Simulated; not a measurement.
# MgTe (Fm-3m): phonon inputs changed

Wanted: the effect of changed and faulty phonon settings on MgTe (Fm-3m).

Method: DFT LDA, scalar-relativistic, plane waves, PAW; PAW set soft_1.

## (1) The structure

Symmetry: Fm-3m, No. 225, cubic system. Conventional cell: a = 5.846 Å, b = 5.846 Å, c = 5.846 Å, α = 90.00°, β = 90.00°, γ = 90.00°. Nearest to Mg lie 6 Te at 2.92 Å. Te has 6 Mg at 2.92 Å nearest. Farther neighbours and most contacts between anions are not listed.

As a file:

```cif
data_structure
_symmetry_space_group_name_H-M 'Fm-3m'
_symmetry_Int_Tables_number 225
_cell_length_a 5.8465
_cell_length_b 5.8465
_cell_length_c 5.8465
_cell_angle_alpha 90.000
_cell_angle_beta 90.000
_cell_angle_gamma 90.000
_cell_volume 199.84
loop_
_atom_site_label
_atom_site_type_symbol
_atom_site_symmetry_multiplicity
_atom_site_Wyckoff_symbol
_atom_site_fract_x
_atom_site_fract_y
_atom_site_fract_z
_atom_site_occupancy
Mg1 Mg 4 a 0.00000 0.00000 0.00000 1
Te1 Te 4 b 0.50000 0.00000 0.00000 1
```

## (2) Zone-centre response

The cell comes from relaxations at this level that are not shown. The zone centre comes first: it holds the modes that light can see, as far as symmetry allows. The response to a homogeneous field gives the Born charges and the dielectric tensor.

Contents of input.yaml:

```yaml
crystal:
  lattice:
    - [0.0, 2.9232286855, 2.9232286855]
    - [2.9232286855, 0.0, 2.9232286855]
    - [2.9232286855, 2.9232286855, 0.0]
  atoms:
    - { symbol: Mg, position: [0.0, 0.0, 0.0] }
    - { symbol: Te, position: [0.5, 0.5, 0.5] }
kpoints:
  mp_grid: { grid: [12, 12, 12] }
hamiltonian:
  xc: lda
  pseudopotentials: { kind: paw, paw: { folder: soft_1 }, xc_functional: pbe }
scf:
  occupations: { method: fixed }
output:
  eigenvalues: true
phonons:
  method: dfpt
  dielectric: true
  rigid_motions: translations
```

Command:

```sh
> dft run input.yaml --threads 4 --pin off --max-ram 10240MiB --backend cpu --events-out ev --progress --plain --runs-dir out
```

Numbers of over 12 decimals in the logs are rounded to 6 here.

What it wrote:

```text
Engine: dft, aarch64-unknown-linux-gnu
Pseudopotentials: kind: paw
Pseudopotential: Mg, paw, valence charge 10, recommended cutoff 420 eV (normal), soft_1/Mg.paw
Pseudopotential: Te, paw, valence charge 16, recommended cutoff 420 eV (normal), soft_1/Te.paw
Functional definition: SPW92
  exchange = slater_x
  correlation = pw_c
Crystal: 2 atoms, lattice volume = 49.960 Å³
Basis set: ecut = 420 eV, 941 PW (Γ), exchange–correlation on 60×60×60 points (8 copies of the dense FFT grid, shifted against one another)
Bands: 17, of which v1, the nominal top of the filled ones, is band 13 counted from 1 (12 counted from 0)
Symmetry: 48 space group operations
k-points: 163 of 1728 (irreducible under 8 space group operations, time reversal used)
Non-local potential: Mg, projectors of the file, l = 0: 3, l = 1: 2, l = 2: 1
Non-local potential: Te, projectors of the file, l = 0: 2, l = 1: 2, l = 2: 2, l = 3: 1
PAW form: soft (Blöchl's): semilocal exchange-correlation on the pseudo side does not see the compensation charge
PAW frozen core: Mg, regenerated for the run's functional, and the local potential with it (the file was generated under x = pbe(κ = 0.804, μ = 0.219515), c = pbe(β = 0.066725))
PAW frozen core: Te, regenerated for the run's functional, and the local potential with it (the file was generated under x = pbe(κ = 0.804, μ = 0.219515), c = pbe(β = 0.066725))
PAW one-centre angular grid: Mg, 110 points (default); XC on 64 Gauss nodes
PAW one-centre angular grid: Te, 590 points (default); XC on 64 Gauss nodes
Initial density: superposition of atomic densities (chi_scale 0.1, normalization cell, long waves kept (reshape's long-wave potential 0.00 eV rms))
Initial wavefunctions: pseudopotential atomic-orbital guess
Functional: x = slater, c = lda
SCF iter   1: F=—  HF=-8730.579563 eV  |F-HF|=—  |Δ(HF+E_count)|=         —  Δρ=2.51e-2  dr2=1.70e-1  ethr=3.10e-3  ⟨swp⟩=5.0  Hψ=13512  notcnv=0  defer=293
preconditioner: auto → none  [insulator: Δε(μ)=0.235 eV  Ē_g=9.724 eV  n_scr=14 (ndim 8)  ℏωp=14.9 eV  f_vac=0.000  ε∞_Penn≈3.3]
SCF iter   2: F=—  HF=-8730.561338 eV  |F-HF|=—  |Δ(HF+E_count)|=   1.82e-2  Δρ=1.03e-2  dr2=3.14e-2  ethr=6.56e-4  ⟨swp⟩=2.3  Hψ=6214  notcnv=0  defer=300
SCF iter   3: F=—  HF=-8730.572335 eV  |F-HF|=—  |Δ(HF+E_count)|=   1.10e-2  Δρ=2.26e-3  dr2=1.90e-3  ethr=1.21e-4  ⟨swp⟩=2.3  Hψ=4241  notcnv=0  defer=311
SCF iter   4: F=—  HF=-8730.572526 eV  |F-HF|=—  |Δ(HF+E_count)|=   1.92e-4  Δρ=4.23e-4  dr2=4.07e-5  ethr=7.30e-6  ⟨swp⟩=3.0  Hψ=4853  notcnv=0  defer=320
SCF iter   5: F=—  HF=-8730.572554 eV  |F-HF|=—  |Δ(HF+E_count)|=   2.75e-5  Δρ=4.01e-5  dr2=4.76e-7  ethr=1.56e-7  ⟨swp⟩=2.0  Hψ=4527  notcnv=0  defer=320
SCF iter   6: F=—  HF=-8730.572554 eV  |F-HF|=—  |Δ(HF+E_count)|=   5.84e-7  Δρ=1.07e-5  dr2=3.02e-8  ethr=1.83e-9  ⟨swp⟩=3.0  Hψ=5437  notcnv=0  defer=128
SCF iter   7: F=—  HF=-8730.572554 eV  |F-HF|=—  |Δ(HF+E_count)|=   2.14e-8  Δρ=6.44e-7  dr2=1.74e-10  ethr=1.16e-10  ⟨swp⟩=2.1  Hψ=4582  notcnv=0  defer=128
SCF iter   8: F=-8730.572554 eV  HF=-8730.572554 eV  |F-HF|=7.28e-12  |Δ(HF+E_count)|=  2.18e-11  Δρ=9.78e-8  dr2=7.94e-12  ethr=1.00e-12  ⟨swp⟩=10.9  Hψ=18492  notcnv=0
SCF 1 converged in 8 iterations: F = -8730.572554 eV  dr2 = 7.94e-12
  greatest PAW one-centre occupation: 1.000 electrons in one spin orbital (limit 2), on the Mg atom at site 0 (counted from 0), in its partial waves of l = 0
NSCF: frozen V_eff on 92 k-points
DFPT response loops at Γ: preconditioner auto → none (the input reference at scf.mixing.eps_inf says where Resta's filter doesn't serve); β = 0.50; Broyden in place of MSR1
── the response to a field inside a basis, on 12×12×12 k-points: an SCF that follows is theirs, and a resumed run solves both again ──
Bands: 14, of which v1, the nominal top of the filled ones, is band 13 counted from 1 (12 counted from 0)
k-points: 182 of 1728 (irreducible under 12 space group operations)
Initial density: handed on by an earlier stage of this run
Initial wavefunctions: pseudopotential atomic-orbital guess (no wavefunctions were taken with the density)
Eigensolver: Dense (182 Hₖ)
SCF iter   1: F=—  HF=-8730.569204 eV  |F-HF|=—  |Δ(HF+E_count)|=         —  Δρ=1.23e-4  dr2=1.61e-6  ethr=1.00e-1
preconditioner: auto → none  [insulator: Δε(μ)=0.501 eV  Ē_g=7.321 eV  n_scr=14 (ndim 8)  ℏωp=14.9 eV  f_vac=0.000  ε∞_Penn≈5.1]
SCF iter   2: F=—  HF=-8730.569205 eV  |F-HF|=—  |Δ(HF+E_count)|=   5.45e-7  Δρ=5.71e-5  dr2=3.17e-7  ethr=6.19e-9
SCF iter   3: F=-8730.569205 eV  HF=-8730.569205 eV  |F-HF|=1.47e-9  |Δ(HF+E_count)|=   2.99e-7  Δρ=1.08e-5  dr2=2.58e-8  ethr=1.22e-9
SCF 1 converged in 3 iterations: F = -8730.569205 eV  dr2 = 2.58e-8
DFPT response loops at Γ: mixed as the last ones told, above
SCF converged after 8 iterations
Free energy (F): -8730.572554 eV
Harris-Foulkes:  -8730.572554 eV  (|F-HF|=7.28e-12)
Internal energy: -8730.572554 eV  (E = F + TS)
E sigma→0 (E₀):  -8730.572554 eV
Fermi energy:    8.054300 eV
--- Per-component energies (eV) ---
  E_band       = -590.067398
  E_kinetic    = 245.991679
  E_local      = -3193.415257  (includes V_loc(G=0)·N_el)
  E_nonlocal   = 269.085265
  E_hartree    = 1337.815797
  E_xc         = -148.891466
  E_vxc        = -137.601643  (∫ρ·V_xc dr)
  E_paw        = -4802.508319  (= ΣΔE_a)
  E_vpaw       = -449.758891  (= ΣTr[D̂ρ^β])
  E_aug_tail   = -0.000048  (compensation charges beyond the density's cutoff)
  E_ewald      = -2439.479327
  E_core_change = 0.829122  (= ΣΔE_core)
  E_smearing   = -0.000000  (= −TS)
  E_closure    = -0.000000  (closes the sum)
  Σ components = -8730.572554   (vs F -8730.572554, Δ=0.00e0)
--- Band table (eV; the first three rows and the last of 163) ---
  k-point 0: bands = [... 9 lower, -3.7245, 8.0512, 8.0512, 8.0512, 10.3828, 14.0664, 14.0664, 14.0664]
  k-point 1: bands = [... 9 lower, -3.6620, 7.3705, 8.0045, 8.0045, 10.9135, 13.9203, 14.1929, 14.1929]
  k-point 2: bands = [... 9 lower, -3.4811, 6.1545, 7.8855, 7.8855, 11.4922, 14.0760, 14.0848, 14.0848]
  k-point 162: bands = [... 9 lower, -2.0676, 4.6033, 4.6033, 5.1377, 11.3970, 13.3889, 14.5003, 14.5003]
--- Phonons (Γ-DFPT): 2 representative perturbations + reference, on 163 of 1728 k-points (Σ response iterations 6) ---
  k mesh reduced under 8 symmetry operations, with k and −k counted as one. Each operation leaves every solved perturbation unchanged. A smaller set is not considered because the run solves the response to a homogeneous field
  ASR residual: 9.478e-5 → 0.000e0 eV/Å²; symmetrization residual: 2.583e-6 eV/Å²
  ASR residual per site (eV/Å²): 9.48e-5 3.70e-6
  Γ frequencies (cm⁻¹): 0.00 0.00 0.00 161.00 161.00 161.00
  ε∞ (high-frequency dielectric tensor):
        8.952444     0.000000     0.000000
        0.000000     8.952444    -0.000000
        0.000000    -0.000000     8.952444
  ε⁰ (static dielectric tensor: ions relaxed, cell fixed):
       22.171115     0.000000    -0.000000
        0.000000    22.171115     0.000000
       -0.000000     0.000000    22.171115
  ε⁰ − ε∞ (ionic part):
       13.218670     0.000000    -0.000000
        0.000000    13.218670     0.000000
       -0.000000     0.000000    13.218670
  softest optical mode at Γ: 161.00 cm⁻¹; the repairs (sum rule, projections) moved no ω² at Γ by more than (1.11 cm⁻¹)²
  Born effective charges Z* (e; rows j = field, columns β = displacement):
    site 0:
         2.66498    0.00000   -0.00000
         0.00000    2.66498   -0.00000
         0.00000   -0.00000    2.66498
    site 1:
        -2.66498   -0.00000    0.00000
        -0.00000   -2.66498    0.00000
        -0.00000    0.00000   -2.66498
  Z* charge neutrality: 1.025e-3 e pre-enforcement
  solved inside a basis spanned on kpoints, on 12×12×12 k-points, its susceptibility summed on 16×16×16: ε∞ is read to err by 2.6e-2, Z* by 1.7e-2 e (field_mesh: kpoints solves on kpoints); Z* is corrected for what the basis lacks
  optical modes at Γ without the LO–TO term, one row a degenerate level:
      ω (cm⁻¹)  modes    IR ((D/Å)²/amu)
        161.00      3            24.0768
  optical modes at Γ + LO–TO along q̂ = [1.0000, 0.0000, 0.0000]:
      ω (cm⁻¹)  modes    IR ((D/Å)²/amu)
        161.00      2            16.0512
        253.36      1             8.0256
  optical modes at Γ + LO–TO along q̂ = [0.0000, 1.0000, 0.0000]:
      ω (cm⁻¹)  modes    IR ((D/Å)²/amu)
        161.00      2            16.0512
        253.36      1             8.0256
  optical modes at Γ + LO–TO along q̂ = [0.0000, 0.0000, 1.0000]:
      ω (cm⁻¹)  modes    IR ((D/Å)²/amu)
        161.00      2            16.0512
        253.36      1             8.0256
```

Elapsed: 32 s, on 4 threads of Arm Neoverse V2, shared host; peak memory 1.1 GiB.

Reading the cycles: dr2 is the Hartree energy of the density residual (eV), the measure of convergence; HF is the Harris–Foulkes estimate of the energy, which meets the free energy F at convergence.

Numbers from this step:

- gap on the k-mesh: 0.3878 eV
- volume per atom: 24.98 Å³
- sum-rule residual before enforcement: 9.48e-5 eV/Å²
- miss of the charge sum rule: 0.001025 e
- estimated error of the dielectric tensor: 0.02571
- estimated error of the Born charges: 0.01729 e
- point group: m-3m
- highest optical mode at the zone centre (no LO-TO term): 161 cm⁻¹
- lowest optical zone-centre mode: 161 cm⁻¹
- mean high-frequency dielectric constant: 8.952
- largest Born charge (third of the trace): 2.665 e
- mean static dielectric constant: 22.17
- top of the zone-centre spectrum with the field: 253.4 cm⁻¹

Without the LO-TO term. Patterns of degenerate modes are one choice out of their space. The modes at Γ (shares of kinetic energy by element, %):

```
mode  frequency (cm⁻¹)  symmetry  Mg %  Te %
   1               0.0  acoustic    16    84
   2               0.0  acoustic    16    84
   3               0.0  acoustic    16    84
   4             161.0       T1u    84    16
   5             161.0       T1u    84    16
   6             161.0       T1u    84    16
```

Displacements in mode 6 (161.0 cm⁻¹), the largest set to 1:
```
Mg1  0.00  1.00 -0.32
Te2  0.00 -0.19  0.06
```

Before it was imposed, the acoustic sum rule was missed by 9.5e-5 eV/Å² and the charge sum rule by 0.0010 e. Small misses are needed for a sound result but don't prove that mesh and cutoff are converged. The lowest optical mode is real, 161 cm⁻¹.

## (3) Phonons on a q mesh

Stability and thermal properties need the whole zone. Linear response on a 4×4×4 q mesh gives force constants as far as a supercell of that size would, and the tensors from the zone-centre run are typed in so that the long-range dipole term is interpolated apart.

input.yaml, the sections that differ from step 2:

```yaml
phonons:
  method: dfpt
  qmesh: [4, 4, 4]
  temperatures: { t_max: 1000, t_step: 50 }
  qpath:
    path:
      - [[0.0, 0.0, 0.0], [0.5, 0.0, 0.5], [0.625, 0.25, 0.625]]
      - [[0.375, 0.375, 0.75], [0.0, 0.0, 0.0], [0.5, 0.5, 0.5], [0.5, 0.25, 0.75], [0.5, 0.0, 0.5]]
    npoints: 10
  non_analytic_term:
    high_frequency_dielectric_tensor: [[8.9524, 0.0, 0.0], [0.0, 8.9524, 0.0], [0.0, 0.0, 8.9524]]
    born_effective_charges:
      - { species: Mg, tensor: [[2.665, 0.0, 0.0], [0.0, 2.665, 0.0], [0.0, 0.0, 2.665]] }
      - { species: Te, tensor: [[-2.665, 0.0, 0.0], [0.0, -2.665, 0.0], [0.0, 0.0, -2.665]] }
    source: "zone-centre run at this cell"
# crystal, kpoints, hamiltonian, scf, output: as in step 2
```

What it wrote:

```text
[...]
Crystal: 2 atoms, lattice volume = 49.960 Å³
Basis set: ecut = 420 eV, 941 PW (Γ), exchange–correlation on 60×60×60 points (8 copies of the dense FFT grid, shifted against one another)
Bands: 17, of which v1, the nominal top of the filled ones, is band 13 counted from 1 (12 counted from 0)
Symmetry: 48 space group operations
k-points: 72 of 1728
[...]
SCF iter   1: F=—  HF=-8730.579559 eV  |F-HF|=—  |Δ(HF+E_count)|=         —  Δρ=2.51e-2  dr2=1.70e-1  ethr=3.10e-3  ⟨swp⟩=5.0  Hψ=5974  notcnv=0  defer=124
[...]
SCF iter   8: F=-8730.572554 eV  HF=-8730.572554 eV  |F-HF|=7.28e-12  |Δ(HF+E_count)|=  5.09e-11  Δρ=1.01e-7  dr2=8.09e-12  ethr=1.00e-12  ⟨swp⟩=10.7  Hψ=8087  notcnv=0
SCF 1 converged in 8 iterations: F = -8730.572554 eV  dr2 = 8.09e-12
[...]
NSCF: frozen V_eff on 72 k-points
[...]
DFPT response loops at q = (0, 0, 0) (fractional): preconditioner auto → none (the input reference at scf.mixing.eps_inf says where Resta's filter doesn't serve); β = 0.50; Broyden in place of MSR1
[...]
SCF converged after 8 iterations
Free energy (F): -8730.572554 eV
[...]
Internal energy: -8730.572554 eV  (E = F + TS)
E sigma→0 (E₀):  -8730.572554 eV
Fermi energy:    8.054300 eV
[...]
--- Band table (eV; the first three rows and the last of 72) ---
  k-point 0: bands = [... 9 lower, -3.7245, 8.0512, 8.0512, 8.0512, 10.3828, 14.0664, 14.0664, 14.0664]
  k-point 1: bands = [... 9 lower, -3.6620, 7.3705, 8.0045, 8.0045, 10.9135, 13.9203, 14.1929, 14.1929]
  k-point 2: bands = [... 9 lower, -3.4811, 6.1545, 7.8855, 7.8855, 11.4922, 14.0760, 14.0848, 14.0848]
  k-point 71: bands = [... 9 lower, -2.0676, 4.6033, 4.6033, 5.1377, 11.3970, 13.3889, 14.5003, 14.5003]
--- Phonons (Γ-DFPT): 2 representative perturbations + reference (Σ response iterations 6) ---
  ASR residual: 9.693e-5 → 0.000e0 eV/Å²; symmetrization residual: 2.748e-6 eV/Å²
  ASR residual per site (eV/Å²): 9.69e-5 2.02e-5
  Γ frequencies (cm⁻¹): 0.00 0.00 0.00 161.00 161.00 161.00
--- Phonons (arbitrary-q DFPT): 8 irreducible q on the 4×4×4 mesh ---
  q = [0.0000, 0.0000, 0.0000] (star 1, of the zone-centre solve; hermiticity 2.82e-6, symmetrization 3.66e-12): -0.00 -0.00 0.00 161.00 161.00 161.00
  q = [0.0000, 0.0000, 0.2500] (star 8, 2 solved perturbations on 936 of 1728 k-point pairs; hermiticity 1.45e-6, symmetrization 3.53e-12): 53.77 53.77 92.11 164.93 164.93 270.18
[...]
q = [0.0000, 0.2500, 0.2500] (star 6, 4 solved perturbations in 1608 linear systems a pass and spin channel, the states on 510 of 1728 k-point pairs; hermiticity 3.80e-6, symmetrization 7.22e-13): 45.69 45.69 104.88 167.54 167.54 208.79
[...]
sum rule: each row above includes the acoustic sum rule's correction from the zone centre's row sums; it moved no ω² by more than (1.04 cm⁻¹)²
  mesh force constants: q→R imaginary residual 4.53e-18; ASR residual 9.693e-5 → 0.000e0 eV/Å²; symmetrization residual 2.665e-15 eV/Å²
  interpolated dispersion: 63 rows × 6 modes
  density of states and harmonic sums: on the 20×20×20 q-mesh, interpolated from the force constants of a 4×4×4 supercell (with the dipole–dipole term of supplied tensors)
  largest difference from the sums on the solved wave vectors: F 1.07e-2 eV, S 1.47e-5 and C_V 4.00e-6 eV/K
  zero-point energy: 0.049561 eV/cell   skipped modes (ω ≤ 0): 3   left out of the sums: 6.25e-5 of the cell's modes: C_V's classical limit lies that fraction below 3 k_B per atom; for a crystal, a wire or a layer, F and S can be off by more, and a phonons.interpolated_qmesh denser along its periods is the remedy for the sampling
```

Elapsed: 3.9 min, on 4 threads; peak memory 3.3 GiB.

This step gave:

| Item | Value |
| --- | --- |
| sum-rule residual before enforcement | 9.69e-5 eV/Å² |
| lowest frequency on the path | 0 cm⁻¹ |
| highest frequency on the path or at a solved wavevector | 285.2 cm⁻¹ |
| mean frequency | 133.3 cm⁻¹ |
| Debye temperature (second moment) | 273 K |
| logarithmic mean frequency | 117.7 cm⁻¹ |
| lowest mode on the q mesh (acoustic modes at Γ apart) | 39.72 cm⁻¹ |
| zero-point energy per atom | 24.78 meV |
| heat capacity at 300 K | 23.95 J/(mol atoms K) |
| vibrational entropy at 300 K | 39.72 J/(mol atoms K) |
| edges of the widest gap between branches, on path and mesh | 123.2, 157 cm⁻¹ |

Frequencies (cm⁻¹) solved at each irreducible wavevector; negative means imaginary. Frequencies by wavevector, by row:

| q in reciprocal lattice units | star | mode 1 | mode 2 | mode 3 | mode 4 | mode 5 | mode 6 |
| --- | --- | --- | --- | --- | --- | --- | --- |
| 0 0 0 | 1 | 0 | 0 | 0 | 161 | 161 | 161 |
| 0 0 0.25 | 8 | 53.8 | 53.8 | 92.1 | 164.9 | 164.9 | 270.2 |
| 0 0 -0.5 | 4 | 64.3 | 64.3 | 123.2 | 174.7 | 174.7 | 285.2 |
| 0 0.25 0.25 | 6 | 45.7 | 45.7 | 104.9 | 167.5 | 167.5 | 208.8 |
| 0 0.25 -0.5 | 24 | 63.3 | 89.7 | 93.5 | 169.6 | 181.6 | 209.8 |
| 0 0.25 -0.25 | 12 | 67.2 | 69.7 | 114 | 169.9 | 173.9 | 234.6 |
| 0 -0.5 -0.5 | 3 | 39.7 | 39.7 | 69.1 | 172.8 | 172.8 | 185.2 |
| 0.25 -0.5 -0.25 | 6 | 70.1 | 70.1 | 99.1 | 179.6 | 179.6 | 189 |

Symmetry leaves 8 wavevectors to solve. The lowest mode among them, the acoustic zeros apart, lies at q = (0, -0.5, -0.5) and is real, 39.7 cm⁻¹.

## (4) Test: a supercell key

The change under test: a supercell key. Against the base run the input also has no typed dielectric and Born tensors, no q mesh and a cap on SCF iterations.

This step: DFT LDA, scalar-relativistic, plane waves, PAW.

input.yaml, the sections that differ from step 3:

```yaml
scf:
  occupations: { method: fixed }
  max_iter: 90
phonons:
  method: dfpt
  supercell: [2, 2, 2]
# crystal, kpoints, hamiltonian, output: as in step 3
```

What it wrote:

```text
Error: invalid value for `phonons.supercell`: set with method: dfpt — a finite-displacement knob: the key is read under method: fd alone, which displaces atoms in that supercell; dfpt displaces nothing. How far the force constants reach is set under fd by supercell's repeats or qmesh's divisions, and under dfpt by the divisions of qmesh, the mesh of wave vectors that it solves, the costly one; without qmesh dfpt forms no density of states and no thermodynamic sums. Remove supercell
```

The job ended after 0.02 s (4 threads; peak memory 0.054 GiB).

The program refused the input before any cycle.

The program's message: “Error: invalid value for `phonons.supercell`: set with method: dfpt — a finite-displacement knob: the key is read under method: fd alone, which displaces atoms in that supercell; dfpt displaces nothin …”

The fault put into the input: a supercell asked of linear response.

[end of part 1 of 2]

[Logs are printed without paths, hosts, clocks, repeated set-up lines and the standing remarks that a program may print on its own settings, such as how far it seeks lower states.]

[Hosts, paths, dates, database ids (printed as entryN), source tags and the programs' standing remarks are cut or masked in the printed files.]
